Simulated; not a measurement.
## SnO2 (P4_2/mnm): Hf_Sn, q = −1

Wanted: the geometry of Hf_Sn at charge −1 in SnO2 (P4_2/mnm), and the states that it brings. We take a cell of 72 host atoms with 1 Sn taken out and 1 Hf put in.

Program: an electronic-structure code. Level of theory: plane-wave PAW DFT, r2SCAN; relaxation and single points of a defect supercell at fixed charge in a uniform background. Results are calculated unless marked as measured.

## (1) Starting point

The cell holds 72 atoms: 23 Sn, 48 O and 1 Hf. Its edges and angles: a = 9.516 Å, b = 9.516 Å, c = 9.602 Å, α = 90.0°, β = 90.0°, γ = 90.0°. It derives from SnO2 (space group P4_2/mnm). Nearest the centre at fractional (0.500, 0.500, 0.667): Hf68 at 0.00 Å, O71 at 2.06 Å, O18 at 2.06 Å, O28 at 2.07 Å, O45 at 2.07 Å, O34 at 2.07 Å, O51 at 2.07 Å, Sn62 at 3.20 Å. The cell carries charge −1.

Structure file:

```xyz
72
Lattice="9.5155 0.0000 0.0000 0.0000 9.5155 0.0000 0.0000 0.0000 9.6020" Properties=species:S:1:pos:R:3 pbc="T T T"
Sn    2.3789    2.3789    1.6003
Sn    0.0000    0.0000    0.0000
O     0.9233    3.8345    1.6003
O     3.8345    0.9233    1.6003
O     1.4556    1.4556    0.0000
O     3.3022    3.3022    0.0000
Sn    2.3789    2.3789    4.8010
Sn    0.0000    0.0000    3.2007
O     0.9233    3.8345    4.8010
O     3.8345    0.9233    4.8010
O     1.4556    1.4556    3.2007
O     3.3022    3.3022    3.2007
Sn    2.3789    2.3789    8.0017
Sn    0.0000    0.0000    6.4014
O     0.9233    3.8345    8.0017
O     3.8345    0.9233    8.0017
O     1.4556    1.4556    6.4014
O     3.3022    3.3022    6.4014
Sn    2.3789    7.1366    1.6003
Sn    0.0000    4.7578    0.0000
O     0.9233    8.5922    1.6003
O     3.8345    5.6810    1.6003
O     1.4556    6.2134    0.0000
O     3.3022    8.0599    0.0000
Sn    2.3789    7.1366    4.8010
Sn    0.0000    4.7578    3.2007
O     0.9233    8.5922    4.8010
O     3.8345    5.6810    4.8010
O     1.4556    6.2134    3.2007
O     3.3022    8.0599    3.2007
Sn    2.3789    7.1366    8.0017
Sn    0.0000    4.7578    6.4014
O     0.9233    8.5922    8.0017
O     3.8345    5.6810    8.0017
O     1.4556    6.2134    6.4014
O     3.3022    8.0599    6.4014
Sn    7.1366    2.3789    1.6003
Sn    4.7578    0.0000    0.0000
O     5.6810    3.8345    1.6003
O     8.5922    0.9233    1.6003
O     6.2134    1.4556    0.0000
O     8.0599    3.3022    0.0000
Sn    7.1366    2.3789    4.8010
Sn    4.7578    0.0000    3.2007
O     5.6810    3.8345    4.8010
O     8.5922    0.9233    4.8010
O     6.2134    1.4556    3.2007
O     8.0599    3.3022    3.2007
Sn    7.1366    2.3789    8.0017
Sn    4.7578    0.0000    6.4014
O     5.6810    3.8345    8.0017
O     8.5922    0.9233    8.0017
O     6.2134    1.4556    6.4014
O     8.0599    3.3022    6.4014
Sn    7.1366    7.1366    1.6003
Sn    4.7578    4.7578    0.0000
O     5.6810    8.5922    1.6003
O     8.5922    5.6810    1.6003
O     6.2134    6.2134    0.0000
O     8.0599    8.0599    0.0000
Sn    7.1366    7.1366    4.8010
Sn    4.7578    4.7578    3.2007
O     5.6810    8.5922    4.8010
O     8.5922    5.6810    4.8010
O     6.2134    6.2134    3.2007
O     8.0599    8.0599    3.2007
Sn    7.1366    7.1366    8.0017
Hf    4.7578    4.7578    6.4014
O     5.6810    8.5922    8.0017
O     8.5922    5.6810    8.0017
O     6.2134    6.2134    6.4014
O     8.0599    8.0599    6.4014
```

Screening for the image-charge correction: ε∞ = (4.60, 4.60, 4.91), ε0 = (13.48, 13.48, 10.42), from a response run on this crystal (DFPT, PBEsol) at that run's own cell.

The cell's shortest repeat is 9.5 Å.

The run is spin-polarised, with the moment locked to 1 μB.

## (2) Relaxing the atoms, r2SCAN

Each atom starts 0.05 Å or so off its site in a random direction: a symmetric start keeps its symmetry, and would miss off-centre moves and Jahn–Teller distortions. Forces are taken at one point at (¼, ¼, ¼). The cell holds 1 electron more than the neutral one, with a uniform background that keeps it neutral on the whole. The electron count is odd, so at least one spin is unpaired; this run locks the moment at 1 μB.

Input file qm1_M1.relax/input.yaml:

```yaml
crystal:
  lattice:
    - [4.75775154, 0.0, 0.0]
    - [0.0, 4.75775154, 0.0]
    - [0.0, 0.0, 3.20068146]
  atoms:
    - { symbol: Sn, position: [0.5, 0.5, 0.5] }
    - { symbol: Sn, position: [0.0, 0.0, 0.0] }
    - { symbol: O, position: [0.19405723, 0.80594277, 0.5] }
    - { symbol: O, position: [0.80594277, 0.19405723, 0.5] }
    - { symbol: O, position: [0.30594277, 0.30594277, 0.0] }
    - { symbol: O, position: [0.69405723, 0.69405723, 0.0] }
  supercell: [2, 2, 3]
  defects: [{ substitution: { at: 67, symbol: Hf } }]
total_charge: -1
basis:
  ecutwfc: 500
  xc_grid: 2
hamiltonian:
  xc: r2scan
  pseudopotentials: { kind: paw, paw: { folder: soft_1 } }
kpoints:
  mp_grid: { grid: [1, 1, 1], shift: [0.25, 0.25, 0.25] }
magnetization:
  spin_polarized: true
  initial_magnetization: 1
  spin_locking: { lock_magnetization: hard }
scf:
  occupations: { method: fixed }
  max_iter: 60
output:
  forces: true
  charged_corrections: { epsilon: [4.6, 4.6, 4.91], static_epsilon: [13.48, 13.48, 10.42] }
relax:
  f_tol: 0.02
  max_steps: 80
  random_displacement: { amplitude: 0.05, seed: 860 }
checkpoint:
  write: "../qm1_M1.relax.run"
  compress: false
  write_wavefunctions: true
  write_every: 100000
```

Command:

```sh
> dft run input.yaml --threads 4 --pin off --max-ram 15073MiB --backend cpu --events-out ev --progress --plain --runs-dir out
```

Numbers of over 12 decimals in the logs are rounded to 6 here.

The program printed:

```text
[... repeated set-up lines and file paths are left out, and long positions are rounded to six places ...]
Warning: This run holds its total moment fixed (magnetization.spin_locking.lock_magnetization: hard) and mixes its density by anderson or broyden (scf.mixing.algorithm, typed or taken by auto). [...]
Engine: dft, aarch64-unknown-linux-gnu
Pseudopotentials: kind: paw
Pseudopotential: Sn, paw, valence charge 14, recommended cutoff 500 eV (meta_gga), soft_1/Sn.paw
Pseudopotential: O, paw, valence charge 6, recommended cutoff 500 eV (meta_gga), soft_1/O.paw
Pseudopotential: Hf, paw, valence charge 26, recommended cutoff 500 eV (meta_gga), soft_1/Hf.paw
Functional definition: r2SCAN
  parameter k0 = 0.174
  parameter k1 = 0.065
  parameter a1 = 4.9479
  exchange = r2scan_x(k0 = k0, k1 = k1, a1 = a1)
  correlation = r2scan_c
Crystal: 72 atoms, lattice volume = 869.415 Å³
Basis set: ecut = 500 eV, 22119 PW (Γ), exchange–correlation on 144×144×144 points (8 copies of the dense FFT grid, shifted against one another)
Bands: 391, of which v1, the nominal top of the filled ones, is band 319 counted from 1 (318 counted from 0)
Symmetry: 1 space group operations
k-points: 1
Non-local potential: Sn, projectors of the file, l = 0: 2, l = 1: 2, l = 2: 2, l = 3: 1
Non-local potential: O, projectors of the file, l = 0: 2, l = 1: 2, l = 2: 1
Non-local potential: Hf, projectors of the file, l = 0: 3, l = 1: 2, l = 2: 2, l = 3: 3
PAW form: soft (Blöchl's): semilocal exchange-correlation on the pseudo side does not see the compensation charge
PAW frozen core: Sn, regenerated for the run's functional (the file was generated under x = pbe(κ = 0.804, μ = 0.219515), c = pbe(β = 0.066725))
PAW frozen core: O, regenerated for the run's functional (the file was generated under x = pbe(κ = 0.804, μ = 0.219515), c = pbe(β = 0.066725))
PAW frozen core: Hf, regenerated for the run's functional (the file was generated under x = pbe(κ = 0.804, μ = 0.219515), c = pbe(β = 0.066725))
PAW one-centre angular grid: Sn, 590 points (default); XC on 160 Gauss nodes
PAW one-centre angular grid: O, 302 points (default); XC on 160 Gauss nodes
PAW one-centre angular grid: Hf, 974 points (default); XC on 224 Gauss nodes
Initial density: superposition of atomic densities (chi_scale 0.1, normalization cell, long waves kept (reshape's long-wave potential 0.44 eV rms))
Starting moments: Σ|m| = 1 μB on 72 of 72 sites
Initial wavefunctions: pseudopotential atomic-orbital guess
Functional: x = r2scan, c = r2scan; τ floored in thin density (d = 2e-4 eV/Å³)
SCF iter   1: F=—  HF=-181928.865632 eV  |F-HF|=—  |Δ(HF+E_count)|=         —  Δρ=4.44e-2 (↑4.44e-2 ↓4.22e-2)  dr2=8.95e1  dr2_τ=1.76e0  dr2_m=2.70e-1  M=1.000 μB ∫|m|=1.089 μB  β_m=1.20  ethr=3.10e-3  ⟨swp⟩=4.0  Hψ=2495  notcnv=0  defer=140
preconditioner: auto → Resta (q_TF=auto, 2.590 Å⁻¹)  ε∞=3.3  [insulator: Δε(μ)=0.744 eV  Ē_g=20.721 eV  n_scr=250 (ndim 8)  ℏωp=31.6 eV  f_vac=0.000  ε∞_Penn≈3.3]
spin=Collinear: Resta preconditioning applied to the charge; magnetization (m = ρ↑ − ρ↓) channel mixes plain (no charge-response kernel on spin).
SCF iter   2: F=—  HF=-181917.899655 eV  |F-HF|=—  |Δ(HF+E_count)|=    1.10e1  Δρ=2.85e-2 (↑2.77e-2 ↓2.85e-2)  dr2=3.16e1  dr2_τ=1.58e-1  dr2_m=1.52e-2  M=1.000 μB ∫|m|=1.138 μB  β_m=1.20  ethr=3.10e-3  ⟨swp⟩=3.0  Hψ=1514  notcnv=0  defer=131  κ⁻¹=1.0e0(r=1)
SCF iter   3: F=—  HF=-181916.922202 eV  |F-HF|=—  |Δ(HF+E_count)|=   9.77e-1  Δρ=1.51e-2 (↑1.51e-2 ↓1.37e-2)  dr2=3.63e0  dr2_τ=9.04e-2  dr2_m=1.90e-1  M=1.000 μB ∫|m|=1.157 μB  β_m=1.20  ethr=3.10e-3  ⟨swp⟩=2.5  Hψ=1829  notcnv=0  defer=140  κ⁻¹=7.1e-2(r=2)
SCF iter   4: F=—  HF=-181917.443889 eV  |F-HF|=—  |Δ(HF+E_count)|=   5.22e-1  Δρ=1.01e-2 (↑9.83e-3 ↓1.01e-2)  dr2=1.93e0  dr2_τ=2.82e-2  dr2_m=4.77e-3  M=1.000 μB ∫|m|=1.081 μB  β_m=1.20  ethr=5.69e-4  ⟨swp⟩=2.5  Hψ=1392  notcnv=0  defer=140  κ⁻¹=1.3e-2(r=3)
SCF iter   5: F=—  HF=-181917.662132 eV  |F-HF|=—  |Δ(HF+E_count)|=   2.18e-1  Δρ=4.17e-3 (↑4.17e-3 ↓3.94e-3)  dr2=3.05e-1  dr2_τ=6.72e-3  dr2_m=7.23e-3  M=1.000 μB ∫|m|=1.100 μB  β_m=1.20  ethr=3.04e-4  ⟨swp⟩=2.5  Hψ=1288  notcnv=0  defer=141  κ⁻¹=5.1e-3(r=4)
SCF iter   6: F=—  HF=-181917.751604 eV  |F-HF|=—  |Δ(HF+E_count)|=   8.95e-2  Δρ=1.27e-3 (↑1.26e-3 ↓1.27e-3)  dr2=2.69e-2  dr2_τ=8.46e-4  dr2_m=6.35e-4  M=1.000 μB ∫|m|=1.088 μB  β_m=1.20  ethr=4.78e-5  ⟨swp⟩=3.5  Hψ=1290  notcnv=0  defer=141  κ⁻¹=6.1e-4(r=5)
SCF iter   7: F=—  HF=-181917.757050 eV  |F-HF|=—  |Δ(HF+E_count)|=   5.45e-3  Δρ=7.71e-4 (↑7.60e-4 ↓7.71e-4)  dr2=9.75e-3  dr2_τ=2.69e-4  dr2_m=2.98e-5  M=1.000 μB ∫|m|=1.078 μB  β_m=1.20  ethr=4.23e-6  ⟨swp⟩=2.0  Hψ=1390  notcnv=0  defer=141  κ⁻¹=9.5e-5(r=6)
SCF iter   8: F=—  HF=-181917.761763 eV  |F-HF|=—  |Δ(HF+E_count)|=   4.71e-3  Δρ=3.01e-4 (↑3.01e-4 ↓2.97e-4)  dr2=1.57e-3  dr2_τ=4.34e-5  dr2_m=7.58e-6  M=1.000 μB ∫|m|=1.077 μB  β_m=1.20  ethr=1.53e-6  ⟨swp⟩=2.0  Hψ=1354  notcnv=0  defer=141  κ⁻¹=1.6e-5(r=7)
SCF iter   9: F=—  HF=-181917.762333 eV  |F-HF|=—  |Δ(HF+E_count)|=   5.70e-4  Δρ=1.15e-4 (↑1.15e-4 ↓1.14e-4)  dr2=2.82e-4  dr2_τ=5.29e-6  dr2_m=3.76e-6  M=1.000 μB ∫|m|=1.078 μB  β_m=1.20  ethr=2.47e-7  ⟨swp⟩=2.0  Hψ=1282  notcnv=0  defer=141  κ⁻¹=3.0e-6(r=8)
SCF iter  10: F=—  HF=-181917.762460 eV  |F-HF|=—  |Δ(HF+E_count)|=   1.27e-4  Δρ=6.01e-5 (↑5.86e-5 ↓6.01e-5)  dr2=7.57e-5  dr2_τ=1.06e-6  dr2_m=7.88e-7  M=1.000 μB ∫|m|=1.078 μB  β_m=1.20  ethr=4.43e-8  ⟨swp⟩=2.0  Hψ=1261  notcnv=0  defer=141  κ⁻¹=1.3e-6(r=8)
SCF iter  11: F=—  HF=-181917.762489 eV  |F-HF|=—  |Δ(HF+E_count)|=   2.95e-5  Δρ=2.97e-5 (↑2.97e-5 ↓2.92e-5)  dr2=1.61e-5  dr2_τ=2.84e-7  dr2_m=1.44e-7  M=1.000 μB ∫|m|=1.078 μB  β_m=1.20  ethr=1.19e-8  ⟨swp⟩=2.0  Hψ=1221  notcnv=0  defer=141  κ⁻¹=5.8e-6(r=8)
SCF iter  12: F=-181917.762490 eV  HF=-181917.762490 eV  |F-HF|=7.65e-7  |Δ(HF+E_count)|=   1.39e-6  Δρ=1.20e-5 (↑1.20e-5 ↓1.11e-5)  dr2=2.54e-6  dr2_τ=4.30e-8  dr2_m=1.98e-8  M=1.000 μB ∫|m|=1.078 μB  ethr=1.57e-9  ⟨swp⟩=4.0  Hψ=2065  notcnv=0
SCF 1 converged in 12 iterations: F = -181917.762490 eV  dr2 = 2.54e-6
  greatest PAW one-centre occupation: 0.999 electrons in one spin orbital (limit 2), on the Hf atom at site 67 (counted from 0), in its partial waves of l = 3
relax step   1: F+E_penalty+E_count = -181917.76248969 eV  Δ(F+E_penalty+E_count) = +0.000e0 eV  max|allowed force component| = 2.311e0 eV/Å  Δτ_max = 0.0000 Å  (12 SCF iters, dr2 threshold 1.00e-5 eV, accepted)
[... the SCF cycles and remarks between the steps are left out from here to the last step ...]
[...]
SCF iter   4: F=—  HF=-181919.380658 eV  |F-HF|=—  |Δ(HF+E_count)|=   9.62e-5  Δρ=4.33e-5 (↑4.30e-5 ↓4.33e-5)  dr2=4.98e-5  dr2_τ=5.40e-7  dr2_m=3.01e-9  M=1.000 μB ∫|m|=1.077 μB  β_m=1.20  ethr=4.62e-8  ⟨swp⟩=2.5  Hψ=1455  notcnv=0  defer=137  κ⁻¹=8.9e-4(r=3)
SCF iter   5: F=—  HF=-181919.381779 eV  |F-HF|=—  |Δ(HF+E_count)|=   1.12e-3  Δρ=1.71e-5 (↑1.71e-5 ↓1.65e-5)  dr2=8.91e-6  dr2_τ=9.06e-8  dr2_m=8.53e-9  M=1.000 μB ∫|m|=1.077 μB  β_m=1.20  ethr=7.81e-9  ⟨swp⟩=2.0  Hψ=1281  notcnv=0  defer=136  κ⁻¹=2.8e-4(r=4)
SCF iter   6: F=—  HF=-181919.381779 eV  |F-HF|=—  |Δ(HF+E_count)|=   1.36e-7  Δρ=5.53e-6 (↑5.53e-6 ↓5.53e-6)  dr2=6.76e-7  dr2_τ=1.36e-8  dr2_m=2.51e-9  M=1.000 μB ∫|m|=1.077 μB  β_m=1.20  ethr=1.40e-9  ⟨swp⟩=2.5  Hψ=1253  notcnv=0  defer=136  κ⁻¹=1.0e-4(r=5)
SCF iter   7: F=—  HF=-181919.381780 eV  |F-HF|=—  |Δ(HF+E_count)|=   3.67e-7  Δρ=3.51e-6 (↑3.51e-6 ↓3.51e-6)  dr2=1.85e-7  dr2_τ=4.52e-9  dr2_m=4.43e-10  M=1.000 μB ∫|m|=1.077 μB  β_m=1.20  ethr=1.06e-10  ⟨swp⟩=2.0  Hψ=1229  notcnv=0  defer=136  κ⁻¹=7.3e-6(r=6)
SCF iter   8: F=—  HF=-181919.381780 eV  |F-HF|=—  |Δ(HF+E_count)|=   3.45e-7  Δρ=1.74e-6 (↑1.74e-6 ↓1.70e-6)  dr2=4.39e-8  dr2_τ=9.57e-10  dr2_m=7.33e-10  M=1.000 μB ∫|m|=1.077 μB  β_m=1.20  ethr=1.57e-11  ⟨swp⟩=4.0  Hψ=2385  notcnv=0  κ⁻¹=3.4e-6(r=7)
SCF iter   9: F=-181919.381780 eV  HF=-181919.381780 eV  |F-HF|=1.75e-10  |Δ(HF+E_count)|=   7.92e-8  Δρ=6.26e-7 (↑6.17e-7 ↓6.26e-7)  dr2=8.41e-9  dr2_τ=1.11e-10  dr2_m=2.11e-11  M=1.000 μB ∫|m|=1.077 μB  ethr=6.90e-12  ⟨swp⟩=3.0  Hψ=2035  notcnv=0
SCF 4 converged in 9 iterations: F = -181919.381780 eV  dr2 = 8.41e-9
relax step   4: F+E_penalty+E_count = -181919.38178022 eV  Δ(F+E_penalty+E_count) = -2.058e-3 eV  max|allowed force component| = 5.811e-3 eV/Å  Δτ_max = 0.0078 Å  (9 SCF iters, accepted)
NSCF: frozen V_eff on 1 k-points
the band table was solved once a step of the walk had ended and its energy, with any forces and stress, was formed, with the checks that follow a solve (3393 applications of the Hamiltonian). They found nothing against the state; [...]
iter 1 solved again at ethr=1.33e-12 eV; its pass at ethr=3.10e-3 eV (dr2=8.48e-9 eV) is discarded
SCF iter   1: F=—  HF=-181919.381780 eV  |F-HF|=—  |Δ(HF+E_count)|=         —  Δρ=6.26e-7 (↑6.16e-7 ↓6.26e-7)  dr2=8.38e-9  dr2_τ=1.11e-10  dr2_m=2.12e-11  M=1.000 μB ∫|m|=1.077 μB  β_m=1.20  ethr=1.33e-12  ⟨swp⟩=2.0  Hψ=2808  notcnv=0
SCF iter   2: F=-181919.381780 eV  HF=-181919.381780 eV  |F-HF|=8.15e-10  |Δ(HF+E_count)|=  3.49e-10  Δρ=4.56e-7 (↑4.56e-7 ↓4.54e-7)  dr2=4.60e-9  dr2_τ=6.15e-11  dr2_m=7.40e-13  M=1.000 μB ∫|m|=1.077 μB  ethr=1.32e-12  ⟨swp⟩=2.0  Hψ=1412  notcnv=0
SCF 5 converged in 2 iterations: F = -181919.381780 eV  dr2 = 4.60e-9
NSCF: frozen V_eff on 1 k-points
the band table was solved once a step of the walk had ended and its energy, with any forces and stress, was formed, with the checks that follow a solve (2457 applications of the Hamiltonian). They found nothing against the state; [...]
SCF converged after 2 iterations
Stability not checked: this state was not tested for a lower state beside it, because the mixer in use, unlike msr1, does not test its closes by its own steps (another_mixer; see scf.mixing.algorithm and scf.lower_state_search)
Magnetization: 1.0000 μB (319.0000 up, 318.0000 down)
Absolute magnetization: 1.0586 μB (∫|ρ↑−ρ↓|, with the PAW one-centre terms)
Spin contamination: 0.0002 ħ² per cell (⟨S²⟩ above its minimum at these occupations)
Per-site moments (μB) at R_I (Å): [(0.00936119, 0.847965), (0.00863136, 0.848338), (0.00663529, 0.847965), [... 69 left out ...]
Free energy (F): -181919.381780 eV
Harris-Foulkes:  -181919.381780 eV  (|F-HF|=8.15e-10)
Internal energy: -181919.381780 eV  (E = F + TS)
E sigma→0 (E₀):  -181919.381780 eV
Fermi energy:    11.982114 (↑ 11.982114, ↓ 8.891204) eV
--- Per-component energies (eV) ---
  E_band       = -1969.177928
  E_kinetic    = 12515.086787
  E_local      = -45386.021196  (includes V_loc(G=0)·N_el)
  E_nonlocal   = 5895.912697
  E_hartree    = 20884.196624
  E_xc         = -6307.649568
  E_vxc        = -7129.676877  (∫ρ·V_xc dr)
  E_paw        = -116845.509457  (= ΣΔE_a)
  E_vpaw       = -10076.573194  (= ΣTr[D̂ρ^β])
  E_aug_tail   = 0.014640  (compensation charges beyond the density's cutoff)
  E_vtau       = 443.685594  (kinetic-family band-sum trace: ∫τ·v_τ [+ j·A + Jᵃ·Aᵃ] dr)
  E_ewald      = -52691.113074
  E_core_change = 15.700768  (= ΣΔE_core)
  E_smearing   = -0.000000  (= −TS)
  E_closure    = 0.000000  (closes the sum)
  E_deformation_potential = -17.806020  (in the stress; not in F)
  Σ components = -181919.381780   (vs F -181919.381780, Δ=0.00e0)
--- Forces (eV/Å), atoms counted from 1 ---
  atom   1  Sn     0.00168073     0.00261122    -0.00212521
  atom   2  Sn    -0.00042269    -0.00353431    -0.00121415
  [... 15 atoms left out ...]
  atom  18  O     -0.00090014    -0.00479421    -0.00036372
  [... 9 atoms left out ...]
  atom  28  O     -0.00125330     0.00005749    -0.00221949
  [... 5 atoms left out ...]
  atom  34  O     -0.00083827    -0.00152633    -0.00158742
  [... 10 atoms left out ...]
  atom  45  O      0.00129132     0.00040634    -0.00076639
  [... 5 atoms left out ...]
  atom  51  O      0.00159873    -0.00110926     0.00161537
  [... 1 atom left out ...]
  atom  53  O      0.00105576    -0.00074752    -0.00251066
  [... 2 atoms left out ...]
  atom  56  Sn     0.00180259    -0.00030233     0.00169213
  [... 5 atoms left out ...]
  atom  62  Sn     0.00027648     0.00183192    -0.00238623
  [... 5 atoms left out ...]
  atom  68  Hf    -0.00138487    -0.00031579    -0.00037880
  [... 2 atoms left out ...]
  atom  71  O      0.00185369     0.00516661    -0.00101499
  [... 1 atom left out ...]
  max |Σ_I F_I| component: 1.10e-3 eV/Å
--- Charged-cell corrections in eV (Makov–Payne, q = -1.000 e, ε = [13.480, 13.480, 10.420]) ---
  F (periodic)     = -181919.381780  (uncorrected; the corrections below are reported, never added to it)
  E_corr1          = +0.171879  (monopole, q²α_M/2ε̄L, of the cell on which ε is isotropic)
  F Makov-Payne    = -181919.209901  (F + E_corr1; no measured alignment; for a localised charge, not one spread in a band: unchecked)
  no potential alignment in this run, which stands beside a crystal: run the host's input off dft write-host-input, and read the two finished runs by dft place-levels (neither reads a slab, a wire or a sheet, whose cell leaves a vacuum)
--- Band table (eV) ---
  k-point 0 ↑: bands = ["-52.9471", "-21.1325", "-21.0747", "-21.0074", [... 383 left out ...] "20.7842", "20.9988", "20.9996", "21.0443"]
  k-point 0 ↓: bands = ["-52.9466", "-21.1315", "-21.0746", "-21.0067", [... 383 left out ...] "20.8286", "21.0376", "21.0409", "21.0855"]
--- Relaxed structure (4 steps of the walk, 4 accepted, 0 SCFs on fresh bases) ---
  F+E_penalty+E_count = -181919.38178022 eV   max|allowed force component| = 5.811e-3 eV/Å
  atoms:
    - { symbol: Sn, position: [0.250273, 0.250275, 0.165930] }
    - { symbol: Sn, position: [-0.000134, -0.000158, -0.000561] }
    [... 15 atoms left out ...]
    - { symbol: O, position: [0.345778, 0.345874, 0.666022] }
    [... 9 atoms left out ...]
    - { symbol: O, position: [0.402162, 0.597640, 0.498307] }
    [... 5 atoms left out ...]
    - { symbol: O, position: [0.402125, 0.597642, 0.833573] }
    [... 10 atoms left out ...]
    - { symbol: O, position: [0.597599, 0.402017, 0.498335] }
    [... 5 atoms left out ...]
    - { symbol: O, position: [0.597560, 0.402018, 0.833566] }
    [... 1 atom left out ...]
    - { symbol: O, position: [0.652369, 0.153022, 0.665820] }
    [... 2 atoms left out ...]
    - { symbol: Sn, position: [0.499826, 0.499840, -0.000142] }
    [... 5 atoms left out ...]
    - { symbol: Sn, position: [0.499872, 0.499774, 0.332014] }
    [... 5 atoms left out ...]
    - { symbol: Hf, position: [0.499858, 0.499831, 0.665940] }
    [... 2 atoms left out ...]
    - { symbol: O, position: [0.653919, 0.653770, 0.665859] }
    [... 1 atom left out ...]
```

Run time: 6 min. Hardware: 4 threads of Arm Neoverse V1, shared host; peak memory 5.1 GiB.

Step by step:

| step | energy less that of the first step (eV) | largest force component (eV/Å) |
| --- | --- | --- |
| 1 | 0.0000 | 2.3108 |
| 2 | -1.3806 | 0.6251 |
| 3 | -1.6172 | 0.0636 |
| 4 | -1.6193 | 0.0058 |

The atoms that moved most (Å, from the sites as typed, ahead of the random displacement, the mean shift of all atoms taken out):

| atom | dx | dy | dz | length |
| --- | --- | --- | --- | --- |
| O18 | -0.011 | -0.009 | 0.001 | 0.014 |
| O71 | 0.010 | 0.009 | -0.001 | 0.014 |
| O34 | -0.007 | 0.008 | 0.009 | 0.014 |
| O28 | -0.006 | 0.008 | -0.009 | 0.014 |
| O45 | 0.007 | -0.007 | -0.009 | 0.013 |
| O51 | 0.006 | -0.007 | 0.009 | 0.013 |
| O17 | -0.009 | -0.009 | -0.001 | 0.013 |
| O72 | 0.009 | 0.009 | 0.001 | 0.012 |

The largest force component ends at 0.0058 eV/Å, within the tolerance of 0.02 eV/Å. The energy fell by 1.62 eV, counted from the randomly displaced start.

Neighbours of Hf68 at the end:

| atom | distance (Å) |
| --- | --- |
| O71 | 2.072 |
| O18 | 2.073 |
| O51 | 2.079 |
| O28 | 2.079 |
| O45 | 2.079 |
| O34 | 2.079 |
| Sn56 | 3.206 |
| Sn62 | 3.206 |

[end of part 1 of 2]

[Logs are printed without paths, hosts, clocks, repeated set-up lines and the standing remarks that a program may print on its own settings, such as how far it seeks lower states.]

[Hosts, paths, dates, database ids (printed as entryN), source tags and the programs' standing remarks are cut or masked in the printed files.]

[A defect's name tells the site on which it was built; relaxed atoms can leave that site.]

[For some hosts the program warned that the k-mesh of the response run may be too coarse for force constants and the static dielectric constant; such warnings are not shown here.]
